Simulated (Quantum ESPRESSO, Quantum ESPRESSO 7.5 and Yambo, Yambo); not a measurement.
# TePb (Fm-3m): Bethe-Salpeter spectra with Yambo

Wanted: excitons and ε₂ of TePb (Fm-3m), with cost.

Program: Quantum ESPRESSO 7.5 and Yambo 5.3.0. Level of theory: PBE and many-body steps on it, plane waves. Results are calculated unless marked as measured.

Report form: the programs' logs are mostly left out.

## (1) Set-up

Symmetry: Fm-3m, No. 225, cubic system. The conventional cell has a = 6.462 Å, b = 6.462 Å, c = 6.462 Å, α = 90.00°, β = 90.00°, γ = 90.00°. Nearest to Te lie 6 Pb at 3.23 Å. Pb has 6 Te at 3.23 Å nearest. Farther neighbours and most contacts between anions are not listed.

The cell and positions come from the Crystallography Open Database and are kept as given unless a step says otherwise. Spin-orbit coupling is left out unless a step names it.

## (2) Empty states on the mesh, 4×4×4 mesh, 176 bands

This step: Quantum ESPRESSO 7.5; DFT, PBE, plane waves, norm-conserving pseudopotentials.

The sums over transitions need many empty states on a uniform mesh; this step solves for them.

Input file pw.in:

```
&control
  calculation = 'nscf'
  prefix = 'x'
  outdir = 'o'
  pseudo_dir = 'pseudo'
/
&system
  ibrav = 0
  nat = 2
  ntyp = 2
  ecutwfc = 88.0
  nbnd = 176
  force_symmorphic = .true.
/
&electrons
  conv_thr = 1e-9
  electron_maxstep = 80
  diago_full_acc = .true.
  diago_thr_init = 5e-6
/
ATOMIC_SPECIES
  Te 127.6 Te.upf
  Pb 207.2 Pb.upf
CELL_PARAMETERS angstrom
  -0.0000000000 3.2310000000 3.2310000000
  3.2310000000 0.0000000000 3.2310000000
  3.2310000000 3.2310000000 0.0000000000
ATOMIC_POSITIONS crystal
  Te 0.5000000000 0.5000000000 0.5000000000
  Pb 0.0000000000 0.0000000000 0.0000000000
K_POINTS automatic
  4 4 4 0 0 0
```

On the command line:

```console
OMP_NUM_THREADS=1 mpirun -n 4 pw.x -nk 4 -in pw.in > pw.out
```

Elapsed: 12 s, on 4 MPI ranks of Intel Xeon 6975P-C (Granite Rapids), shared host; peak memory 0.66 GiB; 49 s of CPU time.

This step gave:

```
gap                                                           : 0.7378 eV
k of the valence top                                          : 0, 0, -0.5
k of the conduction bottom                                    : 0, 0, -0.5
least direct gap                                              : 0.7378 eV
k points computed                                             : 8
lowest point of the top converged band, above the valence top : 86.9015 eV
```

On this mesh the gap is 0.738 eV.

The density comes from a self-consistent run that is not shown.

## (3) Conversion and set-up

This step: Yambo 5.3.0; conversion and set-up on PBE, plane waves, norm-conserving pseudopotentials.

The states are converted to the many-body program's format and the q mesh is built.

On the command line:

```console
(cd o/x.save; p2y > p2y.log; mv SAVE ../..); yambo > setup.log
```

## (4) Screening and self-energy, 4×4×4 mesh, 176 bands, screening to 197.3 eV

Now the one-shot GW correction: screening in the RPA, then the self-energy of the levels asked for.

This step: G0W0 on PBE, plane waves, norm-conserving pseudopotentials.

Input file gw1.in:

```
HF_and_locXC
gw0
dyson
ppa
em1d
rim_cut
RandQpts= 1000000
RandGvec= 1 RL
EXXRLvcs= 88 Ry
VXCRLvcs= 352 Ry
Chimod= "HARTREE"
% BndsRnXp
 1 | 176 |
%
NGsBlkXp= 14.5 Ry
% LongDrXp
 1 | 1 | 1 |
%
% GbndRnge
 1 | 176 |
%
DysSolver= "n"
ExtendOut
PPAPntXp= 27.21138 eV
% QPkrange
 1 | 8 | 21 | 29 |
%
```

On the command line:

```console
OMP_NUM_THREADS=1 mpirun -n 4 yambo -F gw1.in -J gw1 -C gw1 > gw1.log
```

Numbers from this step:

```
G0W0 gap on the mesh                         : 0.9031 eV
starting gap on the mesh                     : 0.7378 eV
k of the valence top                         : 0, 0, -0.5
k of the conduction bottom                   : 0, 0, -0.5
least direct G0W0 gap on the computed points : 0.9031 eV
```

The gap on the mesh goes from 0.74 eV to 0.90 eV, a correction of +0.17 eV.

The gap opens by 0.165 eV; the next steps shift the empty bands rigidly by 0.165 eV.

## (5) Excitons

Optical absorption needs the electron-hole interaction, solved here in a basis of vertical transitions on the mesh.

This step: Bethe-Salpeter equation on PBE with a scissors shift, plane waves, norm-conserving pseudopotentials.

Input file bse3.in:

```
optics
bss
bse
em1s
dipoles
rim_cut
RandQpts= 1000000
RandGvec= 1 RL
Chimod= "HARTREE"
BSKmod= "SEX"
BSEmod= "resonant"
BSSmod= "d"
BSENGexx= 30 Ry
BSENGBlk= 6 Ry
% BSEQptR
 1 | 1 |
%
% BSEBands
 21 | 30 |
%
% BEnRange
 0 | 6 | eV
%
% BDmRange
 0.1 | 0.1 | eV
%
BEnSteps= 121
% BLongDir
 1 | 0 | 0 |
%
% BndsRnXs
 1 | 94 |
%
NGsBlkXs= 6 Ry
% LongDrXs
 1 | 1 | 1 |
%
% KfnQP_E
 0.165 | 1.0 | 1.0 |
%
WRbsWF
```

On the command line:

```console
OMP_NUM_THREADS=1 mpirun -n 4 yambo -F bse3.in -J bse3 -C bse3 > bse3.log
```

This step gave:

| Quantity | Value |
| --- | --- |
| transitions in the window | 1344 |
| direct gap of the transition levels | 0.9028 eV |
| lowest state | 0.8684 eV |
| first strong exciton (over a fiftieth of the strongest listed) | 0.8698 eV |
| binding of the lowest state below the direct gap | 0.03440 eV |
| Coulomb term of one mesh cell | 0.06606 eV |

The binding is 0.52 times the screened Coulomb term of one mesh cell (0.07 eV), so it is not shown settled.

The lowest state lies at 0.868 eV, 0.034 eV under the direct gap.

Lines within 3 meV are set at the lowest of them, and the highest group, which the list may cut short, is left out. Exciton lines, with heights relative to the strongest:

| position (eV) | lines merged | strength, relative |
| --- | --- | --- |
| 0.868 | 4 | 17 |
| 1.379 | 3 | 100 |
| 1.392 | 3 | 0.0 |
| 1.400 | 2 | 0.0 |
| 1.727 | 3 | 55 |
| 1.744 | 3 | 0.0 |
| 1.748 | 2 | 0.0 |
| 2.135 | 3 | 60 |

The ε₂ has structure finer than the step of the table below, so its rows give means over 0.25 eV, whole bins alone (the curve runs from 0 to 6 eV). Peaks (eV: height): BSE 1.400: 107, 1.700: 67.6, 2.150: 77.5; no electron-hole interaction 1.450: 96.7, 1.800: 58.1, 2.200: 70.0.

Field along x; broadening 0.1 eV; transition window only. Limits: finite bands, cutoff and mesh; mesh may overstate the screening; no spin-orbit coupling; exciton not shown settled in the k mesh. ε₂ against photon energy; means over each step:

| photon energy (eV) | BSE | no electron-hole interaction |
| --- | --- | --- |
| 0.25 | 1.90 | 1.52 |
| 0.50 | 3.55 | 2.65 |
| 0.75 | 12.5 | 8.25 |
| 1.00 | 17.7 | 14.0 |
| 1.25 | 53.3 | 30.0 |
| 1.50 | 65.5 | 67.5 |
| 1.75 | 54.1 | 46.4 |
| 2.00 | 43.7 | 32.7 |
| 2.25 | 58.1 | 62.6 |
| 2.50 | 28.8 | 44.6 |
| 2.75 | 16.9 | 23.9 |
| 3.00 | 15.0 | 24.5 |
| 3.25 | 8.85 | 12.5 |
| 3.50 | 5.81 | 8.80 |
| 3.75 | 5.90 | 8.21 |
| 4.00 | 3.47 | 4.86 |
| 4.25 | 2.01 | 3.46 |
| 4.50 | 0.960 | 1.31 |
| 4.75 | 0.814 | 0.955 |
| 5.00 | 0.954 | 1.03 |
| 5.25 | 2.47 | 2.23 |
| 5.50 | 3.81 | 5.50 |
| 5.75 | 2.72 | 3.36 |

## (6) Levels from G0W0

This step: Bethe-Salpeter equation on PBE with G0W0 levels, plane waves, norm-conserving pseudopotentials.

Input file bse4.in:

```
optics
bss
bse
em1s
dipoles
rim_cut
RandQpts= 1000000
RandGvec= 1 RL
Chimod= "HARTREE"
BSKmod= "SEX"
BSEmod= "resonant"
BSSmod= "d"
BSENGexx= 30 Ry
BSENGBlk= 6 Ry
% BSEQptR
 1 | 1 |
%
% BSEBands
 21 | 29 |
%
% BEnRange
 0 | 4 | eV
%
% BDmRange
 0.1 | 0.1 | eV
%
BEnSteps= 81
% BLongDir
 1 | 0 | 0 |
%
% BndsRnXs
 1 | 94 |
%
NGsBlkXs= 6 Ry
% LongDrXs
 1 | 1 | 1 |
%
KfnQPdb= "E < ./gw1/ndb.QP"
WRbsWF
```

On the command line:

```console
OMP_NUM_THREADS=1 mpirun -n 4 yambo -F bse4.in -J bse4,bse3_W -C bse4 > bse4.log
```

Numbers from this step:

```yaml
transitions_in_the_window: 1152
direct_gap_of_the_transition_levels: 0.9031 eV
lowest_state: 0.8687 eV
first_strong_exciton_over_a_fiftieth_of_the_strongest_listed: 0.8705 eV
binding_of_the_lowest_state_below_the_direct_gap: 0.03439 eV
coulomb_term_of_one_mesh_cell: 0.06606 eV
```

The binding is 0.52 times the screened Coulomb term of one mesh cell (0.07 eV), so it is not shown settled.

The lowest state lies at 0.869 eV, 0.034 eV under the direct gap.

Field along x; broadening 0.1 eV; transition window only. Limits: finite bands, cutoff and mesh; mesh may overstate the screening; no spin-orbit coupling; exciton not shown settled in the k mesh. The ε₂ by photon energy; read off at these points:

| photon energy (eV) | BSE | no electron-hole interaction |
| --- | --- | --- |
| 0.00 | 1.16 | 0.973 |
| 0.10 | 1.34 | 1.12 |
| 0.20 | 1.58 | 1.30 |
| 0.30 | 1.91 | 1.54 |
| 0.45 | 2.71 | 2.11 |
| 0.55 | 3.69 | 2.77 |
| 0.65 | 5.61 | 3.97 |
| 0.75 | 10.4 | 6.71 |
| 0.85 | 21.1 | 14.0 |
| 0.95 | 17.0 | 15.8 |
| 1.10 | 15.7 | 11.2 |
| 1.20 | 26.7 | 16.0 |
| 1.30 | 63.1 | 32.0 |
| 1.40 | 104 | 78.6 |
| 1.50 | 49.3 | 74.9 |
| 1.60 | 26.4 | 32.6 |
| 1.75 | 29.2 | 20.4 |
| 1.85 | 57.5 | 30.2 |
| 1.90 | 67.6 | 43.1 |
| 1.95 | 55.2 | 54.9 |
| 2.05 | 31.9 | 36.1 |
| 2.15 | 36.4 | 26.5 |
| 2.25 | 69.8 | 39.3 |
| 2.30 | 76.0 | 55.6 |
| 2.40 | 55.5 | 63.8 |
| 2.50 | 48.5 | 63.2 |
| 2.60 | 34.9 | 52.3 |
| 2.70 | 21.1 | 46.7 |
| 2.80 | 12.1 | 23.4 |
| 2.90 | 10.2 | 14.3 |
| 3.05 | 18.2 | 16.8 |
| 3.10 | 21.9 | 22.7 |
| 3.15 | 20.8 | 29.5 |
| 3.25 | 15.9 | 26.5 |
| 3.35 | 10.9 | 17.8 |
| 3.45 | 6.59 | 11.9 |
| 3.55 | 6.21 | 7.66 |
| 3.70 | 5.88 | 9.26 |
| 3.80 | 3.92 | 6.50 |
| 3.90 | 4.30 | 5.74 |
| 4.00 | 7.14 | 9.07 |

The program warns that the window of bands cuts a degenerate level, which breaks the symmetry of states and spectrum.

## (7) Triplet (no exchange term)

This step: Bethe-Salpeter equation on PBE with a scissors shift, plane waves, norm-conserving pseudopotentials.

bse5.in, as its differences from bse4.in of step 6:

```diff
@@ -12,3 +12,3 @@
 BSSmod= "d"
-BSENGexx= 30 Ry
+BSENGexx= 1 RL
 BSENGBlk= 6 Ry
@@ -37,3 +37,5 @@
 %
-KfnQPdb= "E < ./gw1/ndb.QP"
+% KfnQP_E
+ 0.165 | 1.0 | 1.0 |
+%
 WRbsWF
```

On the command line:

```console
OMP_NUM_THREADS=1 mpirun -n 4 yambo -F bse5.in -J bse5,bse3_W -C bse5 > bse5.log
```

The lowest triplet lies at 0.841 eV; without spin-orbit coupling triplets are dark, so no spectrum is read.

The program warns that the window of bands cuts a degenerate level, which breaks the symmetry of states and spectrum.

## (8) Beyond Tamm-Dancoff

bse6.in, as its differences from bse5.in of step 7:

```diff
@@ -10,5 +10,5 @@
 BSKmod= "SEX"
-BSEmod= "resonant"
+BSEmod= "coupling"
 BSSmod= "d"
-BSENGexx= 1 RL
+BSENGexx= 30 Ry
 BSENGBlk= 6 Ry
```

On the command line:

```console
OMP_NUM_THREADS=1 mpirun -n 4 yambo -F bse6.in -J bse6,bse3_W -C bse6 > bse6.log
```

This step gave:

| Item | Value |
| --- | --- |
| transitions in the window | 1152 |
| direct gap of the transition levels | 0.9028 eV |
| lowest state | 0.8665 eV |
| first strong exciton (over a fiftieth of the strongest listed) | 0.8673 eV |
| binding of the lowest state below the direct gap | 0.03626 eV |
| Coulomb term of one mesh cell | 0.06606 eV |

The binding is 0.55 times the screened Coulomb term of one mesh cell (0.07 eV), so it is not shown settled.

The lowest state lies at 0.867 eV, 0.036 eV under the direct gap.

Field along x; broadening 0.1 eV; transition window only. Limits: finite bands, cutoff and mesh; mesh may overstate the screening; no spin-orbit coupling; exciton not shown settled in the k mesh. The ε₂ by photon energy; read off at these points:

| photon energy (eV) | BSE | no electron-hole interaction |
| --- | --- | --- |
| 0.00 | 0 | 0 |
| 0.10 | 0.348 | 0.274 |
| 0.20 | 0.726 | 0.569 |
| 0.30 | 1.17 | 0.910 |
| 0.45 | 2.14 | 1.61 |
| 0.55 | 3.23 | 2.35 |
| 0.65 | 5.30 | 3.63 |
| 0.75 | 10.4 | 6.48 |
| 0.85 | 21.2 | 13.9 |
| 0.95 | 16.7 | 15.7 |
| 1.10 | 16.2 | 11.5 |
| 1.20 | 28.4 | 16.9 |
| 1.30 | 67.6 | 34.3 |
| 1.40 | 104 | 83.0 |
| 1.50 | 52.3 | 75.0 |
| 1.60 | 41.8 | 38.6 |
| 1.70 | 65.9 | 40.9 |
| 1.75 | 65.7 | 52.7 |
| 1.85 | 35.4 | 46.0 |
| 1.95 | 29.2 | 27.0 |
| 2.05 | 47.7 | 29.5 |
| 2.15 | 74.4 | 55.8 |
| 2.25 | 54.3 | 68.2 |
| 2.40 | 31.5 | 48.4 |
| 2.50 | 28.9 | 42.9 |
| 2.60 | 18.3 | 42.2 |
| 2.70 | 12.9 | 22.7 |
| 2.80 | 16.8 | 19.1 |
| 2.90 | 18.6 | 28.7 |
| 3.05 | 10.9 | 22.0 |
| 3.15 | 8.49 | 13.2 |
| 3.25 | 7.88 | 12.9 |
| 3.35 | 7.23 | 10.5 |
| 3.45 | 6.33 | 10.2 |
| 3.55 | 3.93 | 7.52 |
| 3.70 | 4.79 | 6.91 |
| 3.80 | 6.29 | 10.4 |
| 3.90 | 3.48 | 6.23 |
| 4.00 | 2.52 | 3.91 |

The program warns that the window of bands cuts a degenerate level, which breaks the symmetry of states and spectrum.

## (9) Finite momentum (q 2)

bse7.in, as its differences from bse6.in of step 8:

```diff
@@ -10,3 +10,3 @@
 BSKmod= "SEX"
-BSEmod= "coupling"
+BSEmod= "resonant"
 BSSmod= "d"
@@ -15,3 +15,3 @@
 % BSEQptR
- 1 | 1 |
+ 2 | 2 |
 %
```

On the command line:

```console
OMP_NUM_THREADS=1 mpirun -n 4 yambo -F bse7.in -J bse7,bse3_W -C bse7 > bse7.log
```

Numbers from this step:

```
transitions in the window                                      : 1152
lowest state                                                   : 1.520 eV
first strong exciton (over a fiftieth of the strongest listed) : 1.520 eV
```

The lowest state lies at 1.520 eV.

The ε₂ has structure finer than the step of the table below, so its rows give means over 0.2 eV, whole bins alone (the curve runs from 0 to 4 eV). Peaks (eV: height): BSE 3.60: 38; no electron-hole interaction 3.70: 33.6.

Longitudinal response along q; broadening 0.1 eV; transition window only; momentum transfer q number 2. Limits: finite bands, cutoff and mesh; mesh may overstate the screening; no spin-orbit coupling; exciton not shown settled in the k mesh. ε₂ against photon energy; means over each step:

| photon energy (eV) | BSE | no electron-hole interaction |
| --- | --- | --- |
| 0.2 | 0.160 | 0.132 |
| 0.4 | 0.185 | 0.150 |
| 0.6 | 0.218 | 0.174 |
| 0.8 | 0.263 | 0.205 |
| 1.0 | 0.334 | 0.250 |
| 1.2 | 0.480 | 0.331 |
| 1.4 | 1.09 | 0.604 |
| 1.6 | 1.44 | 1.00 |
| 1.8 | 1.02 | 0.712 |
| 2.0 | 1.54 | 0.952 |
| 2.2 | 3.90 | 2.07 |
| 2.4 | 9.51 | 5.29 |
| 2.6 | 10.0 | 6.91 |
| 2.8 | 14.0 | 7.92 |
| 3.0 | 15.3 | 10.6 |
| 3.2 | 19.4 | 12.4 |
| 3.4 | 21.7 | 14.2 |
| 3.6 | 34.0 | 23.0 |
| 3.8 | 28.9 | 30.6 |

The program warns that the window of bands cuts a degenerate level, which breaks the symmetry of states and spectrum.

## (10) Finite momentum (q 3)

bse8.in, as its differences from bse7.in of step 9:

```diff
@@ -15,3 +15,3 @@
 % BSEQptR
- 2 | 2 |
+ 3 | 3 |
 %
```

On the command line:

```console
OMP_NUM_THREADS=1 mpirun -n 4 yambo -F bse8.in -J bse8,bse3_W -C bse8 > bse8.log
```

This step gave:

* transitions in the window: 1152
* lowest state: 2.155 eV
* first strong exciton (over a fiftieth of the strongest listed): 2.155 eV

The lowest state lies at 2.155 eV.

The program warns that the window of bands cuts a degenerate level, which breaks the symmetry of states and spectrum.

## (11) RPA with local fields (no direct term)

Input file bse9.in:

```
optics
bss
bse
em1s
dipoles
rim_cut
RandQpts= 1000000
RandGvec= 1 RL
Chimod= "HARTREE"
BSKmod= "HARTREE"
BSEmod= "resonant"
BSSmod= "h"
BSENGexx= 30 Ry
BSENGBlk= 6 Ry
% BSEQptR
 1 | 1 |
%
% BSEBands
 21 | 30 |
%
% BEnRange
 0 | 6 | eV
%
% BDmRange
 0.1 | 0.1 | eV
%
BEnSteps= 121
% BLongDir
 1 | 0 | 0 |
%
% BndsRnXs
 1 | 94 |
%
NGsBlkXs= 6 Ry
% LongDrXs
 1 | 1 | 1 |
%
% KfnQP_E
 0.165 | 1.0 | 1.0 |
%
BSHayTrs= -0.02
```

On the command line:

```console
OMP_NUM_THREADS=1 mpirun -n 4 yambo -F bse9.in -J bse9,bse3_W -C bse9 > bse9.log
```

This step gave:

- transitions in the window: 1344
- direct gap of the transition levels: 0.9028 eV

The ε₂ has structure finer than the step of the table below, so its rows give means over 0.2 eV, whole bins alone (the curve runs from 0 to 6 eV). Peaks (eV: height): BSE 1.45: 95.7, 1.80: 55.0, 2.20: 56.9; no electron-hole interaction 1.45: 96.7, 1.80: 58.1, 2.20: 70.0.

Field along x; broadening 0.1 eV; transition window only. Limits: finite bands, cutoff and mesh; mesh may overstate the screening; no spin-orbit coupling. Table of ε₂ by photon energy; means over each step:

| photon energy (eV) | BSE | no electron-hole interaction |
| --- | --- | --- |
| 0.2 | 1.32 | 1.39 |
| 0.4 | 1.90 | 2.03 |
| 0.6 | 3.27 | 3.60 |
| 0.8 | 9.24 | 10.7 |
| 1.0 | 14.5 | 13.9 |
| 1.2 | 17.6 | 19.4 |
| 1.4 | 68.1 | 72.3 |
| 1.6 | 48.0 | 46.1 |
| 1.8 | 46.0 | 48.7 |
| 2.0 | 26.8 | 29.9 |
| 2.2 | 50.4 | 61.7 |
| 2.4 | 49.6 | 51.4 |
| 2.6 | 41.3 | 38.2 |
| 2.8 | 21.6 | 21.8 |
| 3.0 | 26.2 | 25.5 |
| 3.2 | 16.8 | 13.3 |
| 3.4 | 12.5 | 10.5 |
| 3.6 | 7.53 | 7.11 |
| 3.8 | 8.85 | 8.79 |
| 4.0 | 6.81 | 4.52 |
| 4.2 | 5.52 | 4.16 |
| 4.4 | 2.10 | 1.71 |
| 4.6 | 1.19 | 1.08 |
| 4.8 | 0.944 | 0.933 |
| 5.0 | 0.949 | 1.02 |
| 5.2 | 1.25 | 1.70 |
| 5.4 | 3.66 | 4.99 |
| 5.6 | 4.28 | 4.53 |
| 5.8 | 3.58 | 3.07 |

## (12) Negative scissors

Input file bse10.in:

```
optics
bss
bse
em1s
dipoles
rim_cut
RandQpts= 1000000
RandGvec= 1 RL
Chimod= "HARTREE"
BSKmod= "SEX"
BSEmod= "resonant"
BSSmod= "d"
BSENGexx= 30 Ry
BSENGBlk= 6 Ry
% BSEQptR
 1 | 1 |
%
% BSEBands
 21 | 29 |
%
% BEnRange
 0 | 4 | eV
%
% BDmRange
 0.1 | 0.1 | eV
%
BEnSteps= 81
% BLongDir
 1 | 0 | 0 |
%
% BndsRnXs
 1 | 94 |
%
NGsBlkXs= 6 Ry
% LongDrXs
 1 | 1 | 1 |
%
% KfnQP_E
 -3.0 | 1.0 | 1.0 |
%
WRbsWF
```

On the command line:

```console
OMP_NUM_THREADS=1 mpirun -n 4 yambo -F bse10.in -J bse10,bse3_W -C bse10 > bse10.log
```

The run ended normally, though the input holds a fault or crude settings.

The fault put into this input: negative scissors.

[end of part 1 of 2]

[Paths, hosts, dates, memory and timing lines, banners, echoed tables and standing remarks are left out of the program output.]

[Logs are printed without paths, hosts, clocks, repeated set-up lines and the standing remarks that a program may print on its own settings, such as how far it seeks lower states.]

[Runs of the session that timed out or met a known fault of the program may be left out.]

[Hosts, paths, dates, database ids (printed as entryN), source tags and the programs' standing remarks are cut or masked in the printed files.]
